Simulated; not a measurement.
# Calculated records

### ZrH2 (Fm-3m): from the cell to its phonons

Symmetry: Fm-3m, No. 225, cubic system. The conventional cell has a = 4.764 Å, b = 4.764 Å, c = 4.764 Å, α = 90.00°, β = 90.00°, γ = 90.00°. Nearest to Zr lie 8 H at 2.06 Å. Nearest to H lie 4 Zr at 2.06 Å. Farther neighbours are not listed.

```
Zr H
1.0
     0.00000    2.38176    2.38176
     2.38176    0.00000    2.38176
     2.38176    2.38176    0.00000
Zr H
1 2
Direct
  0.00000 0.00000 0.00000
  0.75000 0.75000 0.75000
  0.25000 0.25000 0.25000
```

```
method                                                  : DFT PBEsol, scalar-relativistic, plane waves, norm-conserving pseudopotentials
program                                                 : unnamed code
settings of one run                                     : cutoff 979.61 eV, 16×16×16 k-mesh, 4×4×4 q-mesh, Methfessel-Paxton occupations, smearing width 0.15 eV
cost                                                    : 3 runs, 31 min in all on 4 threads of Arm Neoverse N1, shared host (the runs of this entry)
notes                                                   : The program’s warnings: eigensolver not converged, phonon interpolation lacks quadrupole term and vibrations at or below zero. With no gap, or one that is small against the smearing, the frequencies hang on the k mesh and the smearing, most of all near Kohn anomalies. A phonon run warned that its eigensolver left some bands unconverged in a pass. These are harmonic frequencies at zero temperature: anharmonic shifts, linewidths and thermal expansion are left out.
space group after relaxation (within 0.01 Å)            : Fm-3m
volume per atom                                         : 9.01 Å³
electronic character                                    : no gap on this mesh
highest optical mode at the zone centre (no LO-TO term) : 1229 cm⁻¹
lowest optical zone-centre mode                         : 1083 cm⁻¹
lowest mode on the q mesh (acoustic modes at Γ apart)   : 60.2 cm⁻¹
highest frequency on the path or at a solved wavevector : 1299 cm⁻¹
imaginary modes on the 4×4×4 q mesh                     : none
```

No mode is imaginary at the 8 irreducible wavevectors solved, but between them the interpolated path dips to 17.3i cm⁻¹, so stability is not settled. The optical modes at Γ span 1083 to 1229 cm⁻¹.

[Logs are printed without paths, hosts, clocks, repeated set-up lines and the standing remarks that a program may print on its own settings, such as how far it seeks lower states.]

[Hosts, paths, dates, database ids (printed as entryN), source tags and the programs' standing remarks are cut or masked in the printed files.]
